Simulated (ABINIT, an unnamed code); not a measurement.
In doubt: one-shot GW on d or f shells is unsure (unnamed code), so the values of those runs are not to be relied on.

Si3NiP4 (I-42m), treated twice.

```xyz
8
Lattice="-2.5799 2.5799 5.1750 2.5799 -2.5799 5.1750 2.5799 2.5799 -5.1750" Properties=species:S:1:pos:R:3 pbc="T T T"
Si    0.0000    0.0000    5.1750
Si    2.5799    0.0000    2.5875
Si    0.0000    2.5799    2.5875
Ni    0.0000    0.0000    0.0000
P    -1.3271    1.3271    3.9475
P     1.3271    1.3271    6.4025
P     1.3271   -1.3271    3.9475
P     1.2528    1.2528    1.2275
```

The cell and positions come from the Crystallography Open Database and are kept as given unless a step says otherwise.

The first (ABINIT, G0W0 on LDA, norm-conserving files, 4×4×4 mesh, 99 bands, screening to 98 eV, Godby-Needs plasmon pole) moved the gap on the mesh from 0.30 eV to 0.52 eV.

What gap does the second give (unnamed code, G0W0 on LDA, PAW, 4×4×4 mesh, 99 bands, screening to 97.96 eV, contour deformation)?

0.44 eV, that is −0.08 eV from the first. These two treatments agree here; that need not hold for other pole counts or grids.

In the G0W0 run levels were corrected at 2 k points alone, so a gap called «on the mesh» is the least over those, and an edge elsewhere would be missed.

The 4×4×4 mesh is coarse for this cell (its supercell is 25 Å along the shortest edge). The RPA ε∞ on it, from the LDA start, is 18.84 and 20.50; such meshes misread the long-range screening, most where the gap is narrow.

Wall times in the study that this comes from, which may hold more runs than are used here (LDA, Si3NiP4, 8 atoms, k-mesh 4×4×4), on shared hosts:

| program | run | cutoff | bands | empty bands | screening cutoff | frequencies | hardware | wall time |
| --- | --- | --- | --- | --- | --- | --- | --- | --- |
| unnamed code | G0W0 | 420 eV | – | 74 | 98 eV | contour deformation | 4 threads of Arm Neoverse V2 | 43 s |

Each time is that of one step. Some steps read the files of earlier runs, which need not all be listed here.

[Paths, hosts, dates, memory and timing lines, banners, echoed tables and standing remarks are left out of the program output.]

[Logs are printed without paths, hosts, clocks, repeated set-up lines and the standing remarks that a program may print on its own settings, such as how far it seeks lower states.]

[Runs of the session that timed out or met a known fault of the program may be left out.]

[Hosts, paths, dates, database ids (printed as entryN), source tags and the programs' standing remarks are cut or masked in the printed files.]

[G0W0 gaps are taken among the corrected bands and points alone; a level outside them can change the order at an edge.]

[Where the unnamed code stands beside ABINIT at settings called matched, ABINIT's density can come from a denser mesh and the files from another edition; pairs whose starting gaps differed by over 0.03 eV were left out, so agreement reads better than it is.]
